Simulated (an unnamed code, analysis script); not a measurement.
# FeCo (CsCl type): energy of a fixed spin moment from the two Fermi levels

A fixed-spin-moment calculation gives the energy of a magnet as a function of its moment, the curve needed to model moments that change in length. Each run also gives a Fermi level for each spin channel. The difference between the two levels is a slope of the energy curve, so the curve can be rebuilt without using any total energy. We do this for ordered FeCo, with one iron and one cobalt atom per cell.

## The slope of the energy

Let $E$ be the free energy of the electrons with smeared occupations. When a little charge is added to one state, the accompanying change of the orbitals costs nothing to first order, because the energy is stationary with respect to them. What remains is the eigenvalue of that state. This is Janak's theorem. With the occupations also stationary at fixed $N_\uparrow$ and $N_\downarrow$, an added electron of spin $\sigma$ costs

$$\frac{\partial E}{\partial N_\sigma}=E_{F\sigma}.$$

The theorem in this form belongs to the smeared free energy, not to the energy extrapolated to zero width.

At fixed electron number $N$, with $M$ counted in Bohr magnetons,

$$N_\uparrow=\frac{N+M}{2},\qquad N_\downarrow=\frac{N-M}{2}.$$

Raising $M$ by one unit therefore moves half an electron from down to up, and

$$h\equiv\frac{dE}{dM}=\frac{E_{F\uparrow}-E_{F\downarrow}}{2}.$$

A uniform field acting on the spins adds $-\mu_B B M$ to the energy. The total is stationary when $\mu_B B=h$.

For the unpolarised state the two channels are identical, so $h=0$ at $M=0$. The energy follows as

$$E(M)-E(0)=\int_0^M h\,dM'.$$

This is exact as long as all moments lie on one continuous branch of solutions. The only further approximation is the replacement of the integral by a sum over a few points. Its error is of order $\delta M^2$ for the trapezoid rule and $\delta M^4$ for Simpson's rule.

## The series for FeCo

The starting structure was taken from the Crystallography Open Database, and the measured cell was kept without relaxation.

| quantity | symbol | value | unit | origin |
| --- | --- | --- | --- | --- |
| step of the moment | $\delta M$ | 0.5242 | μB | set in the calculation |

Constants: $\mu_B$ = 5.7884×10⁻⁵ eV/T.

Difference of the Fermi levels, up less down, against the fixed moment per cell (computed: unnamed code, LDA, k mesh 13×13×13, total moment held fixed by two Fermi levels, smearing 0.1 eV):

| point | M (μB) | E_F↑ − E_F↓ (meV) |
| --- | --- | --- |
| 0 | 0 | 0 |
| 1 | 0.5240 | −131.8 |
| 2 | 1.049 | −272.6 |
| 3 | 1.573 | −413.1 |
| 4 | 2.097 | −502.4 |

The first tabulated moment differs from the step by 0.0002 μB, which is immaterial here. We write $\Delta_i=E_{F\uparrow}-E_{F\downarrow}$ at point $i$, so that $h_i=\Delta_i/2$.

All differences beyond zero are negative: the energy falls as the moment grows, and the unpolarised state is unstable. The slope has not returned to zero at the fourth moment, so the free magnetic solution on this branch lies further out. Nor is $\Delta_i$ the exchange splitting. It is the level difference that filling rigid bands would require, less the exchange splitting, and it vanishes at a free solution.

**Field at the fourth moment.** With $1\ \text{meV}=10^{-3}\ \text{eV}$,

$$B_4=\frac{\Delta_4}{2\mu_B}=\frac{-502.4\times10^{-3}\ \text{eV}}{2\times5.7884\times10^{-5}\ \text{eV/T}}=-4340\ \text{T}.$$

The minus sign means that the field opposes the moment. It balances the slope but would not hold the moment in practice: $h$ is still falling with $M$, so the balance point is a maximum of the energy in the field. The calculation can stay there only because the moment itself is constrained.

**Trapezoid rule.** The end points carry half weight, and $\Delta_0=0$:

$$E_T=\frac{\delta M}{2}\left[\Delta_1+\Delta_2+\Delta_3+\frac{\Delta_4}{2}\right]$$

$$E_T=\frac{0.5242}{2}\left[-131.8-272.6-413.1-\frac{502.4}{2}\right]\text{meV}=-280.1\ \text{meV}.$$

**Twice the step.** Keeping only every second point gives

$$E_{T,2}=\frac{2\times0.5242}{2}\left[-272.6-\frac{502.4}{2}\right]\text{meV}=-274.6\ \text{meV}.$$

Since the leading error falls by a factor of four when the step is halved, the correction still to be added to $E_T$ is

$$\delta_T=\frac{E_T-E_{T,2}}{3}=\frac{-280.1+274.6}{3}\ \text{meV}=-1.83\ \text{meV}.$$

**Simpson's rule.** The same correction is built into the weights 1, 4, 2, 4, 1:

$$E_S=\frac{\delta M}{3}\cdot\frac{4\Delta_1+2\Delta_2+4\Delta_3+\Delta_4}{2}$$

$$E_S=\frac{0.5242}{3}\cdot\frac{4(-131.8)+2(-272.6)+4(-413.1)-502.4}{2}\ \text{meV}=-281.9\ \text{meV}.$$

## Against the free energies

| quantity | this estimate | held against | unit | estimate less reference |
| --- | --- | --- | --- | --- |
| free energy at the last moment less that at zero, trapezoid | −280.1 | −297.6 (a) | meV | +18 (+5.9 %) |
| free energy at the last moment less that at zero, Simpson | −281.9 | −297.6 (a) | meV | +16 (+5.3 %) |

(a) Full calculation: unnamed code, LDA, k mesh 13×13×13, difference of self-consistent free energies, smearing 0.1 eV.

The reference is the direct difference of self-consistent free energies at the same level of theory. The integral recovers most of the energy gain, but Simpson's value is 16 meV too shallow. For an identity that should be exact, this is a real discrepancy. The density functional, the k mesh and the unrelaxed cell are common to both sides and do not explain it.

The coarse step has the right sign but is too small a cause, since halving the step points to a remaining correction of about 2 meV. That estimate assumes that all points lie on one smooth curve.

The free energies at the intermediate moments show where the assumption fails. Nearly the whole miss arises in the first interval: the free energy falls there by about 33 meV, the trapezoid by only about 17 meV. At the first moment the full calculation has iron pointing against cobalt, whereas in the unpolarised state neither atom carries a moment. This points to a change of branch between the two: the direct difference contains a drop in energy that the integral misses.

In each later interval the trapezoid and the free energies agree to within 2 meV. A general mismatch between the Fermi levels and the energy is therefore not the cause, since it would show in those intervals too.

The lesson is to check the site moments before integrating. If they do not connect smoothly to the starting state, the integral should start from a point on the same branch, and the energy of that point must be computed directly.

## Using the energy curve

In a model of thermal fluctuations in the length of the moment, this energy enters a Boltzmann factor. An error of 16 meV per cell changes the relative weight of the two end states by a factor of about two at room temperature, and by about a fifth at 1000 K. The integrated curve can therefore serve for a rough high-temperature model, but not for ranking magnetic states a few meV apart.

To find the free moment, no integral is needed: the series is continued until the two Fermi levels meet. An error in their difference then shifts the moment by that error divided by the local slope of the difference.

Measured cost of this study's runs, whether or not they are used above (unnamed code, FeCo, 2 atoms, k-mesh 13×13×13, cutoff 900 eV), on shared hosts:

| run | level | hardware | runs | wall time |
| --- | --- | --- | --- | --- |
| SCF, from a saved state | LDA, spin-polarised | 2 threads of Arm Neoverse V1 | 1 | 7.4 s |
| SCF | LDA | 1 thread of Arm Neoverse V1 | 2 | 5.2 to 5.6 s each |
| SCF | LDA, spin-polarised | 1 thread of Arm Neoverse V1 | 15 | 17 to 23 s each |

Each time is that of one step. Some steps read the files of earlier runs, which need not all be listed here.
